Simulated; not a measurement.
# Glassy 70SiO2-12CaO-18Li2O (mol %) (95 atoms): where an added charge goes

Does an extra electron or hole in glassy 70SiO2-12CaO-18Li2O (mol %) (95 atoms) stay spread out, or do the atoms trap it?

Main program and level: unnamed code; Kohn-Sham DFT, r2SCAN, PAW (set soft_2), plane waves.

### Step 1. The structure

The cell holds 95 atoms: 23 Si, 4 Ca, 12 Li and 56 O. Its edges and angles: a = 10.693 Å, b = 10.693 Å, c = 10.693 Å, α = 90.0°, β = 90.0°, γ = 90.0°. 95 atoms (23 Si, 4 Ca, 12 Li, 56 O) placed at random at 2.37 g/cm³, melted at 4000 K for 10 ps at fixed volume with the Morse and Coulomb pair potential with partial charges (Pedone, Malavasi, Menziani, Cormack and Segre, J. Phys. Chem. B 110, 11780 (2006)). Quenched from 4000 K to 300 K at 50 K/ps and fixed volume, held 10 ps at zero pressure, then minimised at fixed cell.

What the set-up can't give: The quench rate of 50 K/ps far exceeds what a furnace or splat quench reaches, so expect more defects and frozen-in strain than in a real sample. The network of bonds at the start is that of the classical potential that made the cell, and needn't be the one that DFT or experiment would give. Sampling is at Γ alone, for a cell whose shortest periodic width is 11 Å.

### Step 2. Single point at the start

The forces at the start show how far the geometry lies from a minimum of this functional.

input.yaml reads:

```yaml
crystal:
  lattice:
    - [10.69286, 0.0, 0.0]
    - [0.0, 10.69286, 0.0]
    - [0.0, 0.0, 10.69286]
  atoms:
    - { symbol: Si, position: [0.44565, 0.28944, 0.756] }
    - { symbol: Si, position: [0.66676, 0.1179, 0.87568] }
    - { symbol: Si, position: [0.22607, 0.13405, 0.10337] }
    - { symbol: Si, position: [0.67836, 0.26576, 0.27635] }
    - { symbol: Si, position: [0.40871, 0.83835, 0.79551] }
    - { symbol: Si, position: [0.42092, 0.33652, 0.18759] }
    - { symbol: Si, position: [0.93858, 0.85924, 0.90096] }
    - { symbol: Si, position: [0.789, 0.60227, 0.91155] }
    - { symbol: Si, position: [0.63248, 0.25318, 0.54967] }
    - { symbol: Si, position: [0.24395, 0.03952, 0.36632] }
    - { symbol: Si, position: [0.78089, 0.9447, 0.66421] }
    - { symbol: Si, position: [0.15524, 0.30826, 0.44078] }
    - { symbol: Si, position: [0.77459, 0.53394, 0.19857] }
    - { symbol: Si, position: [0.15187, 0.70544, 0.813] }
    - { symbol: Si, position: [0.20075, 0.72453, 0.19285] }
    - { symbol: Si, position: [0.51054, 0.47812, 0.93981] }
    - { symbol: Si, position: [0.25456, 0.082, 0.80326] }
    - { symbol: Si, position: [0.45047, 0.74341, 0.03955] }
    - { symbol: Si, position: [0.63738, 0.70173, 0.66789] }
    - { symbol: Si, position: [0.3733, 0.79762, 0.42811] }
    - { symbol: Si, position: [0.05939, 0.46733, 0.207] }
    - { symbol: Si, position: [0.04024, 0.44914, 0.91135] }
    - { symbol: Si, position: [0.62829, 0.76641, 0.28266] }
    - { symbol: Ca, position: [0.05436, 0.91173, 0.5899] }
    - { symbol: Ca, position: [0.94248, 0.97307, 0.23935] }
    - { symbol: Ca, position: [0.94342, 0.19472, 0.70686] }
    - { symbol: Ca, position: [0.42176, 0.49493, 0.50542] }
    - { symbol: Li, position: [0.18819, 0.59908, 0.5631] }
    - { symbol: Li, position: [0.74127, 0.9463, 0.10099] }
    - { symbol: Li, position: [0.71785, 0.01505, 0.40258] }
    - { symbol: Li, position: [0.90553, 0.15596, 0.44259] }
    - { symbol: Li, position: [0.09664, 0.94423, 0.04298] }
    - { symbol: Li, position: [0.17189, 0.31804, 0.6828] }
    - { symbol: Li, position: [0.76012, 0.33582, 0.01138] }
    - { symbol: Li, position: [0.69455, 0.50961, 0.44736] }
    - { symbol: Li, position: [0.93012, 0.14085, 0.01067] }
    - { symbol: Li, position: [0.45497, 0.02372, 0.5744] }
    - { symbol: Li, position: [0.47557, 0.00525, 0.06289] }
    - { symbol: Li, position: [0.77153, 0.36551, 0.79341] }
    - { symbol: O, position: [0.90674, 0.95522, 0.00673] }
    - { symbol: O, position: [0.49216, 0.62377, 0.96222] }
    - { symbol: O, position: [0.04177, 0.25358, 0.51981] }
    - { symbol: O, position: [0.34026, 0.70283, 0.5317] }
    - { symbol: O, position: [0.10143, 0.36847, 0.3109] }
    - { symbol: O, position: [0.42881, 0.41867, 0.82663] }
    - { symbol: O, position: [0.08203, 0.12474, 0.1182] }
    - { symbol: O, position: [0.28129, 0.03809, 0.21603] }
    - { symbol: O, position: [0.0453, 0.4231, 0.06135] }
    - { symbol: O, position: [0.35276, 0.97206, 0.75196] }
    - { symbol: O, position: [0.40203, 0.4216, 0.30242] }
    - { symbol: O, position: [0.6921, 0.62353, 0.29013] }
    - { symbol: O, position: [0.60685, 0.59281, 0.57752] }
    - { symbol: O, position: [0.08649, 0.82383, 0.89081] }
    - { symbol: O, position: [0.08939, 0.81516, 0.16799] }
    - { symbol: O, position: [0.64963, 0.43992, 0.90917] }
    - { symbol: O, position: [0.59912, 0.11422, 0.51292] }
    - { symbol: O, position: [0.12313, 0.57259, 0.87874] }
    - { symbol: O, position: [0.45212, 0.85897, 0.94166] }
    - { symbol: O, position: [0.91766, 0.5215, 0.23909] }
    - { symbol: O, position: [0.72691, 0.81456, 0.61412] }
    - { symbol: O, position: [0.29512, 0.7427, 0.8067] }
    - { symbol: O, position: [0.28132, 0.76416, 0.31416] }
    - { symbol: O, position: [0.77937, 0.16048, 0.2903] }
    - { symbol: O, position: [0.74662, 0.27633, 0.63699] }
    - { symbol: O, position: [0.65825, 0.32717, 0.41764] }
    - { symbol: O, position: [0.31059, 0.72985, 0.08704] }
    - { symbol: O, position: [0.31848, 0.21053, 0.75263] }
    - { symbol: O, position: [0.54656, 0.7691, 0.15168] }
    - { symbol: O, position: [0.72946, 0.38688, 0.19504] }
    - { symbol: O, position: [0.85178, 0.01891, 0.55871] }
    - { symbol: O, position: [0.24599, 0.18576, 0.40816] }
    - { symbol: O, position: [0.8733, 0.73007, 0.92426] }
    - { symbol: O, position: [0.54018, 0.23984, 0.22223] }
    - { symbol: O, position: [0.73282, 0.86927, 0.2762] }
    - { symbol: O, position: [0.52022, 0.78548, 0.71731] }
    - { symbol: O, position: [0.15143, 0.58402, 0.20621] }
    - { symbol: O, position: [0.46866, 0.41486, 0.06861] }
    - { symbol: O, position: [0.12496, 0.05973, 0.74263] }
    [... 11 atom lines left out ...]
    - { symbol: O, position: [0.51928, 0.78953, 0.38517] }
    - { symbol: O, position: [0.7579, 0.58825, 0.06229] }
    - { symbol: O, position: [0.63552, 0.05299, 0.0021] }
    - { symbol: O, position: [0.7067, 0.64654, 0.79204] }
    - { symbol: O, position: [0.21992, 0.41035, 0.52934] }
    - { symbol: O, position: [0.06983, 0.3328, 0.83055] }
kpoints:
  mp_grid: { grid: [1, 1, 1] }
hamiltonian:
  xc: r2scan
scf:
  occupations: { method: fixed }
output:
  forces: true
```

Started as:

```console
dft run input.yaml --threads 4 --pin off --max-ram 8192MiB --backend cpu --events-out ev --progress --plain --runs-dir out
```

Numbers of over 12 decimals in the logs are rounded to 6 here.

The program printed:

```text
[...]
Pseudopotentials: kind: paw
Pseudopotential: Si, paw, valence charge 4, recommended cutoff 500 eV (meta_gga), Si.paw
Pseudopotential: Ca, paw, valence charge 10, recommended cutoff 500 eV (meta_gga), Ca.paw
Pseudopotential: Li, paw, valence charge 3, recommended cutoff 500 eV (meta_gga), Li.paw
Pseudopotential: O, paw, valence charge 6, recommended cutoff 500 eV (meta_gga), O.paw
[...]
Crystal: 95 atoms, lattice volume = 1222.592 Å³
Basis set: ecut = 500 eV, 31103 PW (Γ), exchange–correlation on 320×320×320 points (64 copies of the dense FFT grid, shifted against one another)
Bands: 347, of which v1, the nominal top of the filled ones, is band 252 counted from 1 (251 counted from 0)
Symmetry: 1 space group operations
Space group: P1 (ITA 1), of the structure as read, at distance tolerance 1.1e-4 Å
k-points: 1
[...]
Initial density: superposition of atomic densities (neutral atoms: chi_scale 0, normalization atom), corrected by the library's trained network
Initial wavefunctions: pseudopotential atomic-orbital guess
[...]
SCF iter   1: F=—  HF=-56405.807551 eV  |F-HF|=—  |Δ(HF+E_count)|=         —  Δρ=7.43e-3  dr2=7.12e-1  dr2_τ=6.86e0  ethr=1.77e-3  ⟨swp⟩=7.0  Hψ=1221  notcnv=0  defer=92
preconditioner: auto → Resta (q_TF=auto, 2.354 Å⁻¹)  ε∞=2.7  [insulator: Δε(μ)=4.438 eV  Ē_g=17.559 eV  n_scr=256 (ndim 8)  ℏωp=23.1 eV  f_vac=0.147  ε∞_Penn≈2.7]
SCF iter   2: F=—  HF=-56408.380232 eV  |F-HF|=—  |Δ(HF+E_count)|=    2.57e0  Δρ=4.63e-3  dr2=1.70e-1  dr2_τ=1.70e-2  ethr=1.41e-4  ⟨swp⟩=3.0  Hψ=601  notcnv=0  defer=93
SCF iter   3: F=—  HF=-56408.361835 eV  |F-HF|=—  |Δ(HF+E_count)|=   1.84e-2  Δρ=1.20e-3  dr2=1.60e-2  dr2_τ=2.69e-3  ethr=3.37e-5  ⟨swp⟩=4.0  Hψ=432  notcnv=0  defer=74
automatic band count: iteration 3 solves 328 bands in place of 347: the levels show a gap, and the empty bands left out lie too high to hold charge; the band table lists the bands solved (type scf.n_extra_bands for more)
SCF iter   4: F=—  HF=-56408.360408 eV  |F-HF|=—  |Δ(HF+E_count)|=   1.43e-3  Δρ=4.68e-4  dr2=1.89e-3  dr2_τ=4.02e-4  ethr=3.17e-6  ⟨swp⟩=3.0  Hψ=452  notcnv=0  defer=74
SCF iter   5: F=—  HF=-56408.360205 eV  |F-HF|=—  |Δ(HF+E_count)|=   2.02e-4  Δρ=1.23e-4  dr2=1.34e-4  dr2_τ=1.59e-5  ethr=3.75e-7  ⟨swp⟩=2.0  Hψ=445  notcnv=0  defer=74
SCF iter   6: F=—  HF=-56408.360302 eV  |F-HF|=—  |Δ(HF+E_count)|=   9.67e-5  Δρ=4.58e-5  dr2=2.35e-5  dr2_τ=2.50e-6  ethr=2.66e-8  ⟨swp⟩=2.0  Hψ=495  notcnv=0  defer=74
SCF iter   7: F=—  HF=-56408.360350 eV  |F-HF|=—  |Δ(HF+E_count)|=   4.77e-5  Δρ=1.40e-5  dr2=2.36e-6  dr2_τ=2.73e-7  ethr=4.67e-9  ⟨swp⟩=2.0  Hψ=522  notcnv=0  defer=74
SCF iter   8: F=—  HF=-56408.360351 eV  |F-HF|=—  |Δ(HF+E_count)|=   1.19e-6  Δρ=6.77e-6  dr2=5.69e-7  dr2_τ=4.56e-8  ethr=4.68e-10  ⟨swp⟩=3.0  Hψ=498  notcnv=0  defer=74
SCF iter   9: F=-56408.360351 eV  HF=-56408.360351 eV  |F-HF|=2.55e-8  |Δ(HF+E_count)|=   7.04e-8  Δρ=1.66e-6  dr2=3.89e-8  dr2_τ=3.53e-9  ethr=1.98e-11  ⟨swp⟩=3.0  Hψ=1306  notcnv=0
SCF 1 converged in 9 iterations: F = -56408.360351 eV  dr2 = 3.89e-8
[...]
SCF converged after 9 iterations
Free energy (F): -56408.360351 eV
Harris-Foulkes:  -56408.360351 eV  (|F-HF|=2.55e-8)
Internal energy: -56408.360351 eV  (E = F + TS)
E sigma→0 (E₀):  -56408.360351 eV
Fermi energy:    3.338053 eV
--- Per-component energies (eV) ---
[...]
Σ components = -56408.360351   (vs F -56408.360351, Δ=0.00e0)
--- Forces (eV/Å), atoms counted from 1 ---
  atom   1  Si     2.72364840    -1.44927193     1.34048274
  atom   2  Si    -0.30834756     0.07414782    -1.06560181
  atom   3  Si     1.03379588    -0.23877583     0.83941030
  atom   4  Si    -1.44654848     1.24578104     0.70863914
[...]
atom  95  O      0.01584118    -1.63370710    -1.45279191
  max |Σ_I F_I| component: 1.44e-4 eV/Å
```

Run time: 17 s. Hardware: 4 threads of AMD EPYC 9R14 (Zen 4), shared host; peak memory 3.2 GiB.

In the SCF lines HF is the Harris–Foulkes energy and dr2 the Hartree energy of the density residual, in eV; the loop may stop once dr2 is under the threshold and the program's other checks hold. Hψ counts applications of the Hamiltonian.

The r.m.s. force at the start is 0.87 eV/Å.

### Step 3. Relaxation

With the cell held, the atoms are moved downhill towards a nearby minimum.

input.yaml reads:

```yaml
crystal:
  lattice:
    - [10.69286, 0.0, 0.0]
    - [0.0, 10.69286, 0.0]
    - [0.0, 0.0, 10.69286]
  atoms:
    [... the 95 atom lines of step 2 ...]
kpoints:
  mp_grid: { grid: [1, 1, 1] }
hamiltonian:
  xc: r2scan
scf:
  occupations: { method: fixed }
output:
  forces: true
relax:
  f_tol: 0.05
  max_steps: 120
```

The program printed:

```text
[...]
Crystal: 95 atoms, lattice volume = 1222.592 Å³
Basis set: ecut = 500 eV, 31103 PW (Γ), exchange–correlation on 320×320×320 points (64 copies of the dense FFT grid, shifted against one another)
Bands: 347, of which v1, the nominal top of the filled ones, is band 252 counted from 1 (251 counted from 0)
Symmetry: 1 space group operations
[...]
k-points: 1
[...]
SCF iter   1: F=—  HF=-56405.807551 eV  |F-HF|=—  |Δ(HF+E_count)|=         —  Δρ=7.43e-3  dr2=7.12e-1  dr2_τ=6.86e0  ethr=1.77e-3  ⟨swp⟩=7.0  Hψ=1221  notcnv=0  defer=92
[...]
SCF iter   6: F=-56408.360341 eV  HF=-56408.360348 eV  |F-HF|=6.77e-6  |Δ(HF+E_count)|=   8.95e-5  Δρ=4.60e-5  dr2=2.39e-5  dr2_τ=2.51e-6  ethr=1.24e-8  ⟨swp⟩=2.0  Hψ=1078  notcnv=0
SCF 1 converged in 6 iterations: F = -56408.360341 eV  dr2 = 2.39e-5
[...]
relax step   1: F+E_penalty+E_count = -56408.36034095 eV  Δ(F+E_penalty+E_count) = +0.000e0 eV  max|allowed force component| = 2.724e0 eV/Å  Δτ_max = 0.0000 Å  (6 SCF iters, dr2 threshold 6.25e-5 eV, accepted)
[... from here on, the SCF cycles and remarks between the steps are left out ...]
relax step   2: F+E_penalty+E_count = -56410.69996873 eV  Δ(F+E_penalty+E_count) = -2.340e0 eV  max|allowed force component| = 1.902e0 eV/Å  Δτ_max = 0.1962 Å  (6 SCF iters, dr2 threshold 1.00e-4 eV, accepted)
relax step   3: F+E_penalty+E_count = -56411.83336968 eV  Δ(F+E_penalty+E_count) = -1.133e0 eV  max|allowed force component| = 7.259e-1 eV/Å  Δτ_max = 0.1271 Å  (6 SCF iters, dr2 threshold 1.00e-4 eV, accepted)
relax step   4: F+E_penalty+E_count = -56412.09270621 eV  Δ(F+E_penalty+E_count) = -2.593e-1 eV  max|allowed force component| = 6.229e-1 eV/Å  Δτ_max = 0.0867 Å  (6 SCF iters, dr2 threshold 7.67e-5 eV, accepted)
relax step   5: F+E_penalty+E_count = -56412.27017832 eV  Δ(F+E_penalty+E_count) = -1.775e-1 eV  max|allowed force component| = 4.410e-1 eV/Å  Δτ_max = 0.1127 Å  (6 SCF iters, dr2 threshold 5.65e-5 eV, accepted)
relax step   6: F+E_penalty+E_count = -56412.36755228 eV  Δ(F+E_penalty+E_count) = -9.737e-2 eV  max|allowed force component| = 2.406e-1 eV/Å  Δτ_max = 0.2000 Å  (6 SCF iters, dr2 threshold 9.75e-5 eV, accepted)
relax step   7: F+E_penalty+E_count = -56412.41213030 eV  Δ(F+E_penalty+E_count) = -4.458e-2 eV  max|allowed force component| = 2.115e-1 eV/Å  Δτ_max = 0.0855 Å  (6 SCF iters, dr2 threshold 1.72e-5 eV, accepted)
relax step   8: F+E_penalty+E_count = -56412.43664185 eV  Δ(F+E_penalty+E_count) = -2.451e-2 eV  max|allowed force component| = 1.960e-1 eV/Å  Δτ_max = 0.0487 Å  (6 SCF iters, dr2 threshold 1.33e-5 eV, accepted)
relax step   9: F+E_penalty+E_count = -56412.45796520 eV  Δ(F+E_penalty+E_count) = -2.132e-2 eV  max|allowed force component| = 1.916e-1 eV/Å  Δτ_max = 0.0547 Å  (6 SCF iters, dr2 threshold 2.97e-5 eV, accepted)
relax step  10: F+E_penalty+E_count = -56412.47765080 eV  Δ(F+E_penalty+E_count) = -1.969e-2 eV  max|allowed force component| = 1.754e-1 eV/Å  Δτ_max = 0.0428 Å  (6 SCF iters, dr2 threshold 3.15e-5 eV, accepted)
relax step  11: F+E_penalty+E_count = -56412.49688428 eV  Δ(F+E_penalty+E_count) = -1.923e-2 eV  max|allowed force component| = 1.438e-1 eV/Å  Δτ_max = 0.0501 Å  (6 SCF iters, dr2 threshold 2.58e-5 eV, accepted)
relax step  12: F+E_penalty+E_count = -56412.50933553 eV  Δ(F+E_penalty+E_count) = -1.245e-2 eV  max|allowed force component| = 1.026e-1 eV/Å  Δτ_max = 0.0648 Å  (6 SCF iters, dr2 threshold 1.39e-5 eV, accepted)
relax step  13: F+E_penalty+E_count = -56412.51840478 eV  Δ(F+E_penalty+E_count) = -9.069e-3 eV  max|allowed force component| = 9.912e-2 eV/Å  Δτ_max = 0.0422 Å  (6 SCF iters, dr2 threshold 5.36e-6 eV, accepted)
relax step  14: F+E_penalty+E_count = -56412.52597284 eV  Δ(F+E_penalty+E_count) = -7.568e-3 eV  max|allowed force component| = 1.704e-1 eV/Å  Δτ_max = 0.0893 Å  (7 SCF iters, dr2 threshold 5.00e-6 eV, accepted)
relax step  15: F+E_penalty+E_count = -56412.53359775 eV  Δ(F+E_penalty+E_count) = -7.625e-3 eV  max|allowed force component| = 6.665e-2 eV/Å  Δτ_max = 0.0584 Å  (5 SCF iters, dr2 threshold 2.71e-5 eV, accepted)
relax step  16: F+E_penalty+E_count = -56412.53685774 eV  Δ(F+E_penalty+E_count) = -3.260e-3 eV  max|allowed force component| = 4.898e-2 eV/Å  Δτ_max = 0.0190 Å  (7 SCF iters, accepted)
[...]
SCF iter   2: F=-56412.536858 eV  HF=-56412.536858 eV  |F-HF|=9.50e-9  |Δ(HF+E_count)|=   7.90e-9  Δρ=8.45e-7  dr2=1.55e-8  dr2_τ=2.24e-9  ethr=1.87e-11  ⟨swp⟩=4.0  Hψ=965  notcnv=0
SCF 17 converged in 2 iterations: F = -56412.536858 eV  dr2 = 1.55e-8
SCF converged after 2 iterations
Free energy (F): -56412.536858 eV
[...]
Internal energy: -56412.536858 eV  (E = F + TS)
E sigma→0 (E₀):  -56412.536858 eV
Fermi energy:    2.804127 eV
[...]
Σ components = -56412.536858   (vs F -56412.536858, Δ=0.00e0)
--- Forces (eV/Å), atoms counted from 1 ---
  atom   1  Si     0.03085400    -0.01675366    -0.01049892
  atom   2  Si     0.04898248     0.02594436     0.00361721
  atom   3  Si    -0.00815583     0.01221667    -0.00529844
  atom   4  Si    -0.00469990     0.00128001     0.01178730
[...]
atom  95  O      0.00072848     0.01205792     0.00710842
  max |Σ_I F_I| component: 1.13e-4 eV/Å
--- Relaxed structure (16 steps of the walk, 16 accepted, 0 SCFs on fresh bases) ---
  F+E_penalty+E_count = -56412.53685774 eV   max|allowed force component| = 4.898e-2 eV/Å
  atoms:
    - { symbol: Si, position: [0.456557, 0.281239, 0.758974] }
    - { symbol: Si, position: [0.677360, 0.112019, 0.877750] }
    - { symbol: Si, position: [0.231664, 0.134693, 0.111608] }
    - { symbol: Si, position: [0.677988, 0.270802, 0.291733] }
[...]
- { symbol: O, position: [0.068259, 0.335198, 0.832436] }
```

The job ended after 3.3 min (4 threads; peak memory 3.1 GiB; 13 min of CPU time).

The relaxation converged after 16 steps, 4.18 eV below its start, with a largest force component of 0.049 eV/Å.

(Continued in part 2 of 4.)

[Logs are printed without paths, hosts, clocks, repeated set-up lines and the standing remarks that a program may print on its own settings, such as how far it seeks lower states.]

[Hosts, paths, dates, database ids (printed as entryN), source tags and the programs' standing remarks are cut or masked in the printed files.]
